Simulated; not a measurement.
# Charge state −1 of Tl_Mg in MgO (Fm-3m)

Wanted: the geometry of Tl_Mg at charge −1 in MgO (Fm-3m), and the states that it brings. We take a cell of 54 host atoms with 1 Mg taken out and 1 Tl put in.

Main program and level: unnamed code; plane-wave PAW DFT, r2SCAN; relaxation and single points of a defect supercell at fixed charge in a uniform background.

## Step 1: The starting structure

The cell holds 54 atoms: 26 Mg, 27 O and 1 Tl. Its edges and angles: a = 8.925 Å, b = 8.925 Å, c = 8.925 Å, α = 60.0°, β = 60.0°, γ = 60.0°. It derives from MgO (space group Fm-3m). Nearest the centre at fractional (0.667, 0.667, 0.333): Tl51 at 0.00 Å, O28 at 2.10 Å, O44 at 2.10 Å, O32 at 2.10 Å, O34 at 2.10 Å, O46 at 2.10 Å, O50 at 2.10 Å, Mg9 at 2.98 Å. The cell carries charge −1.

As a file:

```xyz
54
Lattice="0.0000 6.3112 6.3112 6.3112 0.0000 6.3112 6.3112 6.3112 0.0000" Properties=species:S:1:pos:R:3 pbc="T T T"
Mg    0.0000    0.0000    0.0000
O     2.1037    2.1037    2.1037
Mg    2.1037    2.1037    0.0000
O     4.2075    4.2075    2.1037
Mg    4.2075    4.2075    0.0000
O     6.3112    6.3112    2.1037
Mg    2.1037    0.0000    2.1037
O     4.2075    2.1037    4.2075
Mg    4.2075    2.1037    2.1037
O     6.3112    4.2075    4.2075
Mg    6.3112    4.2075    2.1037
O     8.4150    6.3112    4.2075
Mg    4.2075    0.0000    4.2075
O     6.3112    2.1037    6.3112
Mg    6.3112    2.1037    4.2075
O     8.4150    4.2075    6.3112
Mg    8.4150    4.2075    4.2075
O    10.5187    6.3112    6.3112
Mg    0.0000    2.1037    2.1037
O     2.1037    4.2075    4.2075
Mg    2.1037    4.2075    2.1037
O     4.2075    6.3112    4.2075
Mg    4.2075    6.3112    2.1037
O     6.3112    8.4150    4.2075
Mg    2.1037    2.1037    4.2075
O     4.2075    4.2075    6.3112
Mg    4.2075    4.2075    4.2075
O     6.3112    6.3112    6.3112
Mg    6.3112    6.3112    4.2075
O     8.4150    8.4150    6.3112
Mg    4.2075    2.1037    6.3112
O     6.3112    4.2075    8.4150
Mg    6.3112    4.2075    6.3112
O     8.4150    6.3112    8.4150
Mg    8.4150    6.3112    6.3112
O    10.5187    8.4150    8.4150
Mg    0.0000    4.2075    4.2075
O     2.1037    6.3112    6.3112
Mg    2.1037    6.3112    4.2075
O     4.2075    8.4150    6.3112
Mg    4.2075    8.4150    4.2075
O     6.3112   10.5187    6.3112
Mg    2.1037    4.2075    6.3112
O     4.2075    6.3112    8.4150
Mg    4.2075    6.3112    6.3112
O     6.3112    8.4150    8.4150
Mg    6.3112    8.4150    6.3112
O     8.4150   10.5187    8.4150
Mg    4.2075    4.2075    8.4150
O     6.3112    6.3112   10.5187
Tl    6.3112    6.3112    8.4150
O     8.4150    8.4150   10.5187
Mg    8.4150    8.4150    8.4150
O    10.5187   10.5187   10.5187
```

The host's dielectric constants go in as inputs: 3.24 for the electrons alone, 10.37 with the ions, from a response run on this crystal (DFPT, PBEsol) at that run's own cell.

The cell's shortest repeat is 8.9 Å.

## Step 2: Relaxation, r2SCAN

Random displacements of about 0.05 Å break the site symmetry at the start, so that the relaxation can reach a distorted minimum if there is one. Forces are taken at one point at (¼, ¼, ¼). The cell holds 1 electron more than the neutral one, with a uniform background that keeps it neutral on the whole.

qm1.relax/input.yaml

```yaml
crystal:
  lattice:
    - [0.0, 2.10374764, 2.10374764]
    - [2.10374764, 0.0, 2.10374764]
    - [2.10374764, 2.10374764, 0.0]
  atoms:
    - { symbol: Mg, position: [0.0, 0.0, 0.0] }
    - { symbol: O, position: [0.5, 0.5, 0.5] }
  supercell: [3, 3, 3]
  defects: [{ substitution: { at: 50, symbol: Tl } }]
total_charge: -1
basis:
  ecutwfc: 500
  xc_grid: 2
hamiltonian:
  xc: r2scan
  pseudopotentials: { kind: paw, paw: { folder: soft_1 } }
kpoints:
  mp_grid: { grid: [1, 1, 1], shift: [0.25, 0.25, 0.25] }
scf:
  occupations: { method: fixed }
  max_iter: 60
output:
  forces: true
  charged_corrections: { epsilon: 3.24, static_epsilon: 10.37 }
relax:
  f_tol: 0.02
  max_steps: 80
  random_displacement: { amplitude: 0.05, seed: 1859 }
checkpoint:
  write: "../qm1.relax.run"
  compress: false
  write_wavefunctions: true
  write_every: 100000
```

The run is started by

```
$ dft run input.yaml --threads 4 --pin off --max-ram 7536MiB --backend cpu --events-out ev --progress --plain --runs-dir out
```

Numbers of over 12 decimals in the logs are rounded to 6 here.

Log:

```text
[... repeated set-up lines and file paths are left out, and long positions are rounded to six places ...]
Engine: dft, aarch64-unknown-linux-gnu
Pseudopotentials: kind: paw
Pseudopotential: Mg, paw, valence charge 10, recommended cutoff 500 eV (meta_gga), soft_1/Mg.paw
Pseudopotential: O, paw, valence charge 6, recommended cutoff 500 eV (meta_gga), soft_1/O.paw
Pseudopotential: Tl, paw, valence charge 13, recommended cutoff 500 eV (meta_gga), soft_1/Tl.paw
Functional definition: r2SCAN
  parameter k0 = 0.174
  parameter k1 = 0.065
  parameter a1 = 4.9479
  exchange = r2scan_x(k0 = k0, k1 = k1, a1 = a1)
  correlation = r2scan_c
Crystal: 54 atoms, lattice volume = 502.776 Å³
Basis set: ecut = 500 eV, 12675 PW (Γ), exchange–correlation on 144×144×144 points (8 copies of the dense FFT grid, shifted against one another)
Bands: 272, of which v1, the nominal top of the filled ones, is band 218 counted from 1 (217 counted from 0)
Symmetry: 1 space group operations
k-points: 1
Non-local potential: Mg, projectors of the file, l = 0: 3, l = 1: 2, l = 2: 1
Non-local potential: O, projectors of the file, l = 0: 2, l = 1: 2, l = 2: 1
Non-local potential: Tl, projectors of the file, l = 0: 2, l = 1: 2, l = 2: 2, l = 3: 1
PAW form: soft (Blöchl's): semilocal exchange-correlation on the pseudo side does not see the compensation charge
PAW frozen core: Mg, regenerated for the run's functional (the file was generated under x = pbe(κ = 0.804, μ = 0.219515), c = pbe(β = 0.066725))
PAW frozen core: O, regenerated for the run's functional (the file was generated under x = pbe(κ = 0.804, μ = 0.219515), c = pbe(β = 0.066725))
PAW frozen core: Tl, regenerated for the run's functional (the file was generated under x = pbe(κ = 0.804, μ = 0.219515), c = pbe(β = 0.066725))
PAW one-centre angular grid: Mg, 302 points (default); XC on 224 Gauss nodes
PAW one-centre angular grid: O, 302 points (default); XC on 160 Gauss nodes
PAW one-centre angular grid: Tl, 590 points (default); XC on 160 Gauss nodes
Initial density: superposition of atomic densities (chi_scale 0.1, normalization cell, long waves kept (reshape's long-wave potential 0.10 eV rms))
Initial wavefunctions: pseudopotential atomic-orbital guess
Functional: x = r2scan, c = r2scan; τ floored in thin density (d = 2e-4 eV/Å³)
SCF iter   1: F=—  HF=-76952.199254 eV  |F-HF|=—  |Δ(HF+E_count)|=         —  Δρ=7.30e-2  dr2=1.43e1  dr2_τ=2.04e0  ethr=3.10e-3  ⟨swp⟩=4.0  Hψ=788  notcnv=0  defer=50
preconditioner: auto → Resta (q_TF=auto, 2.664 Å⁻¹)  ε∞=3.1  [insulator: Δε(μ)=1.821 eV  Ē_g=17.258 eV  n_scr=168 (ndim 8)  ℏωp=25.0 eV  f_vac=0.000  ε∞_Penn≈3.1]
SCF iter   2: F=—  HF=-76959.462210 eV  |F-HF|=—  |Δ(HF+E_count)|=    7.26e0  Δρ=3.74e-2  dr2=4.33e0  dr2_τ=2.26e-1  ethr=3.10e-3  ⟨swp⟩=2.0  Hψ=492  notcnv=0  defer=45
SCF iter   3: F=—  HF=-76962.700579 eV  |F-HF|=—  |Δ(HF+E_count)|=    3.24e0  Δρ=9.43e-3  dr2=2.24e-1  dr2_τ=3.42e-2  ethr=9.93e-4  ⟨swp⟩=3.0  Hψ=448  notcnv=0  defer=51
SCF iter   4: F=—  HF=-76962.861448 eV  |F-HF|=—  |Δ(HF+E_count)|=   1.61e-1  Δρ=3.11e-3  dr2=4.08e-2  dr2_τ=5.26e-3  ethr=5.14e-5  ⟨swp⟩=2.0  Hψ=382  notcnv=0  defer=52
SCF iter   5: F=—  HF=-76962.859158 eV  |F-HF|=—  |Δ(HF+E_count)|=   2.29e-3  Δρ=7.49e-4  dr2=1.66e-3  dr2_τ=1.54e-4  ethr=9.36e-6  ⟨swp⟩=2.0  Hψ=337  notcnv=0  defer=52
SCF iter   6: F=—  HF=-76962.861872 eV  |F-HF|=—  |Δ(HF+E_count)|=   2.71e-3  Δρ=3.50e-4  dr2=5.09e-4  dr2_τ=5.32e-5  ethr=3.81e-7  ⟨swp⟩=2.0  Hψ=343  notcnv=0  defer=52
SCF iter   7: F=-76962.861858 eV  HF=-76962.861847 eV  |F-HF|=1.12e-5  |Δ(HF+E_count)|=   2.47e-5  Δρ=5.94e-5  dr2=8.78e-6  dr2_τ=1.19e-6  ethr=2.29e-9  ⟨swp⟩=3.0  Hψ=948  notcnv=0
SCF 1 converged in 7 iterations: F = -76962.861858 eV  dr2 = 8.78e-6
  greatest PAW one-centre occupation: 1.000 electrons in one spin orbital (limit 2), on the Mg atom at site 10 (counted from 0), in its partial waves of l = 0
relax step   1: F+E_penalty+E_count = -76962.86185813 eV  Δ(F+E_penalty+E_count) = +0.000e0 eV  max|allowed force component| = 5.043e0 eV/Å  Δτ_max = 0.0000 Å  (7 SCF iters, dr2 threshold 1.00e-5 eV, accepted)
[... the SCF cycles and remarks between the steps are left out from here to the last step ...]
relax step   2: F+E_penalty+E_count = -76966.60208307 eV  Δ(F+E_penalty+E_count) = -3.740e0 eV  max|allowed force component| = 2.687e0 eV/Å  Δτ_max = 0.1850 Å  (6 SCF iters, dr2 threshold 1.00e-4 eV, accepted)
relax step   3: F+E_penalty+E_count = -76967.62434375 eV  Δ(F+E_penalty+E_count) = -1.022e0 eV  max|allowed force component| = 8.358e-1 eV/Å  Δτ_max = 0.0933 Å  (6 SCF iters, dr2 threshold 1.00e-4 eV, accepted)
relax step   4: F+E_penalty+E_count = -76967.71904048 eV  Δ(F+E_penalty+E_count) = -9.470e-2 eV  max|allowed force component| = 5.236e-2 eV/Å  Δτ_max = 0.0361 Å  (5 SCF iters, dr2 threshold 6.76e-5 eV, accepted)
relax step   5: F+E_penalty+E_count = -76967.71116840 eV  Δ(F+E_penalty+E_count) = +7.872e-3 eV  max|allowed force component| = 1.400e-1 eV/Å  Δτ_max = 0.0196 Å  (7 SCF iters, rejected (line search))
SCF iter   1: F=—  HF=-76967.721359 eV  |F-HF|=—  |Δ(HF+E_count)|=         —  Δρ=9.84e-4  dr2=3.77e-3  dr2_τ=7.21e-2  ethr=9.56e-6  ⟨swp⟩=5.0  Hψ=492  notcnv=0  defer=52
SCF iter   2: F=—  HF=-76967.719740 eV  |F-HF|=—  |Δ(HF+E_count)|=   1.62e-3  Δρ=5.31e-4  dr2=1.18e-3  dr2_τ=9.30e-5  ethr=8.64e-7  ⟨swp⟩=2.0  Hψ=407  notcnv=0  defer=52
SCF iter   3: F=—  HF=-76967.719770 eV  |F-HF|=—  |Δ(HF+E_count)|=   2.96e-5  Δρ=2.06e-4  dr2=1.51e-4  dr2_τ=2.75e-5  ethr=2.71e-7  ⟨swp⟩=2.0  Hψ=321  notcnv=0  defer=52
SCF iter   4: F=—  HF=-76967.719753 eV  |F-HF|=—  |Δ(HF+E_count)|=   1.72e-5  Δρ=6.61e-5  dr2=1.16e-5  dr2_τ=1.51e-6  ethr=3.46e-8  ⟨swp⟩=2.0  Hψ=334  notcnv=0  defer=50
SCF iter   5: F=—  HF=-76967.720335 eV  |F-HF|=—  |Δ(HF+E_count)|=   5.83e-4  Δρ=2.85e-5  dr2=2.43e-6  dr2_τ=2.39e-7  ethr=2.65e-9  ⟨swp⟩=2.0  Hψ=336  notcnv=0  defer=50
SCF iter   6: F=—  HF=-76967.720337 eV  |F-HF|=—  |Δ(HF+E_count)|=   1.24e-6  Δρ=7.37e-6  dr2=1.94e-7  dr2_τ=2.65e-8  ethr=5.56e-10  ⟨swp⟩=2.0  Hψ=336  notcnv=0  defer=50
SCF iter   7: F=-76967.720337 eV  HF=-76967.720337 eV  |F-HF|=5.91e-9  |Δ(HF+E_count)|=   1.94e-8  Δρ=2.85e-6  dr2=2.36e-8  dr2_τ=3.38e-9  ethr=2.29e-11  ⟨swp⟩=4.0  Hψ=821  notcnv=0
SCF 6 converged in 7 iterations: F = -76967.720337 eV  dr2 = 2.36e-8
relax step   6: F+E_penalty+E_count = -76967.72033662 eV  Δ(F+E_penalty+E_count) = -1.296e-3 eV  max|allowed force component| = 1.103e-2 eV/Å  Δτ_max = 0.0057 Å  (7 SCF iters, accepted)
NSCF: frozen V_eff on 1 k-points
the band table was solved once a step of the walk had ended and its energy, with any forces and stress, was formed, with the checks that follow a solve (1129 applications of the Hamiltonian). They found nothing against the state; [...]
iter 1 solved again at ethr=5.45e-12 eV; its pass at ethr=3.10e-3 eV (dr2=2.37e-8 eV) is discarded
SCF iter   1: F=—  HF=-76967.720337 eV  |F-HF|=—  |Δ(HF+E_count)|=         —  Δρ=2.85e-6  dr2=2.36e-8  dr2_τ=3.38e-9  ethr=5.45e-12  ⟨swp⟩=1.0  Hψ=755  notcnv=0
SCF iter   2: F=-76967.720337 eV  HF=-76967.720337 eV  |F-HF|=2.15e-9  |Δ(HF+E_count)|=  8.29e-10  Δρ=1.08e-6  dr2=2.95e-9  dr2_τ=7.10e-10  ethr=5.42e-12  ⟨swp⟩=3.0  Hψ=603  notcnv=0
SCF 7 converged in 2 iterations: F = -76967.720337 eV  dr2 = 2.95e-9
NSCF: frozen V_eff on 1 k-points
the band table was solved once a step of the walk had ended and its energy, with any forces and stress, was formed, with the checks that follow a solve (796 applications of the Hamiltonian). They found nothing against the state; [...]
SCF converged after 2 iterations
Free energy (F): -76967.720337 eV
Harris-Foulkes:  -76967.720337 eV  (|F-HF|=2.15e-9)
Internal energy: -76967.720337 eV  (E = F + TS)
E sigma→0 (E₀):  -76967.720337 eV
Fermi energy:    11.549471 eV
--- Per-component energies (eV) ---
  E_band       = -7926.585298
  E_kinetic    = 6838.162099
  E_local      = -44695.714253  (includes V_loc(G=0)·N_el)
  E_nonlocal   = 6788.488293
  E_hartree    = 14909.909549
  E_xc         = -2832.057958
  E_vxc        = -3961.758316  (∫ρ·V_xc dr)
  E_paw        = -22575.508337  (= ΣΔE_a)
  E_vpaw       = -2968.380178  (= ΣTr[D̂ρ^β])
  E_aug_tail   = 0.007272  (compensation charges beyond the density's cutoff)
  E_vtau       = 252.790724  (kinetic-family band-sum trace: ∫τ·v_τ [+ j·A + Jᵃ·Aᵃ] dr)
  E_ewald      = -35400.502734
  E_core_change = -0.504267  (= ΣΔE_core)
  E_smearing   = -0.000000  (= −TS)
  E_closure    = 0.000000  (closes the sum)
  E_deformation_potential = -18.765944  (in the stress; not in F)
  Σ components = -76967.720337   (vs F -76967.720337, Δ=0.00e0)
--- Forces (eV/Å), atoms counted from 1 ---
  atom   1  Mg     0.00030024     0.00016572    -0.00054573
  atom   2  O      0.00984062     0.00968844    -0.00106313
  [... 25 atoms left out ...]
  atom  28  O     -0.00141886     0.00120751    -0.01039648
  [... 3 atoms left out ...]
  atom  32  O     -0.00144462    -0.00973757    -0.00041347
  [... 1 atom left out ...]
  atom  34  O      0.00426889     0.00150537    -0.00047119
  atom  35  Mg    -0.00378274     0.00068872     0.00404758
  [... 8 atoms left out ...]
  atom  44  O     -0.01167083     0.00146052    -0.00024343
  [... 1 atom left out ...]
  atom  46  O     -0.00152972     0.00747762    -0.00029596
  atom  47  Mg    -0.00106879    -0.00401045     0.00412044
  [... 2 atoms left out ...]
  atom  50  O     -0.00146158     0.00140690     0.00776157
  atom  51  Tl     0.00063590    -0.00159711    -0.00089148
  [... 1 atom left out ...]
  atom  53  Mg    -0.00258292    -0.00291957     0.00050119
  [... 1 atom left out ...]
  max |Σ_I F_I| component: 3.33e-2 eV/Å
--- Charged-cell corrections in eV (Makov–Payne, q = -1.000 e, ε = 10.370) ---
  F (periodic)     = -76967.720337  (uncorrected; the corrections below are reported, never added to it)
  E_corr1          = +0.252188  (monopole, q²α_M/2εL)
  F Makov-Payne    = -76967.468149  (F + E_corr1; no measured alignment; for a localised charge, not one spread in a band: unchecked)
  no potential alignment in this run, which stands beside a crystal: run the host's input off dft write-host-input, and read the two finished runs by dft place-levels (neither reads a slab, a wire or a sheet, whose cell leaves a vacuum)
--- Band table (eV) ---
  k-point 0: bands = ["-66.9755", "-66.9753", "-66.9732", "-66.9732", [... 264 left out ...] "21.6663", "21.7814", "21.9927", "22.0540"]
--- Relaxed structure (6 steps of the walk, 5 accepted, 0 SCFs on fresh bases) ---
  F+E_penalty+E_count = -76967.72033662 eV   max|allowed force component| = 1.103e-2 eV/Å
  atoms:
    - { symbol: Mg, position: [0.004636, 0.003121, -0.003964] }
    - { symbol: O, position: [0.167260, 0.165773, 0.166523] }
    [... 25 atoms left out ...]
    - { symbol: O, position: [0.479952, 0.478516, 0.520449] }
    [... 3 atoms left out ...]
    - { symbol: O, position: [0.479975, 0.852953, 0.146015] }
    [... 1 atom left out ...]
    - { symbol: O, position: [0.480063, 0.853176, 0.520642] }
    - { symbol: Mg, position: [0.332706, 0.665808, 0.667877] }
    [... 8 atoms left out ...]
    - { symbol: O, position: [0.854406, 0.478512, 0.145992] }
    [... 1 atom left out ...]
    - { symbol: O, position: [0.854628, 0.478607, 0.520675] }
    - { symbol: Mg, position: [0.667289, 0.331221, 0.667898] }
    [... 2 atoms left out ...]
    - { symbol: O, position: [0.854603, 0.853174, 0.146107] }
    - { symbol: Tl, position: [0.667328, 0.665796, 0.333337] }
    [... 1 atom left out ...]
    - { symbol: Mg, position: [0.667289, 0.665796, 0.667848] }
    [... 1 atom left out ...]
```

Wall time 76 s (4 threads of Arm Neoverse V1, shared host); peak memory 1.5 GiB.

The steps of the relaxation:

```tsv
step	energy less that of the first step (eV)	largest force component (eV/Å)
1	0.0000	5.0427
2	-3.7402	2.6870
3	-4.7625	0.8358
4	-4.8572	0.0524
5	-4.8493	0.1400
6	-4.8585	0.0110
```

Relaxation step 5 was tried and not accepted.

The atoms that moved most (Å, from the sites as typed, ahead of the random displacement, the mean shift of all atoms taken out):

```tsv
atom	dx	dy	dz	length
O46	0.001	0.261	0.001	0.261
O34	0.261	0.001	0.001	0.261
O50	0.001	0.001	0.261	0.261
O28	-0.001	-0.001	-0.261	0.261
O44	-0.261	-0.001	-0.001	0.261
O32	-0.001	-0.260	-0.001	0.260
Mg11	0.000	0.051	0.000	0.051
Mg1	0.000	0.000	0.050	0.050
```

The largest force component ends at 0.0110 eV/Å, within the tolerance of 0.02 eV/Å. The energy fell by 4.86 eV, counted from the randomly displaced start.

Neighbours of Tl51 at the end:

```tsv
atom	distance (Å)
O44	2.364
O46	2.364
O50	2.365
O28	2.365
O32	2.365
O34	2.365
Mg53	2.985
Mg15	2.986
Mg39	2.986
Mg9	2.986
Mg47	2.986
Mg13	2.986
Mg35	2.986
Mg37	2.986
Mg45	2.986
Mg21	2.986
```

(Continued in part 2 of 2.)

[Logs are printed without paths, hosts, clocks, repeated set-up lines and the standing remarks that a program may print on its own settings, such as how far it seeks lower states.]

[Hosts, paths, dates, database ids (printed as entryN), source tags and the programs' standing remarks are cut or masked in the printed files.]

[A defect's name tells the site on which it was built; relaxed atoms can leave that site.]

[For some hosts the program warned that the k-mesh of the response run may be too coarse for force constants and the static dielectric constant; such warnings are not shown here.]
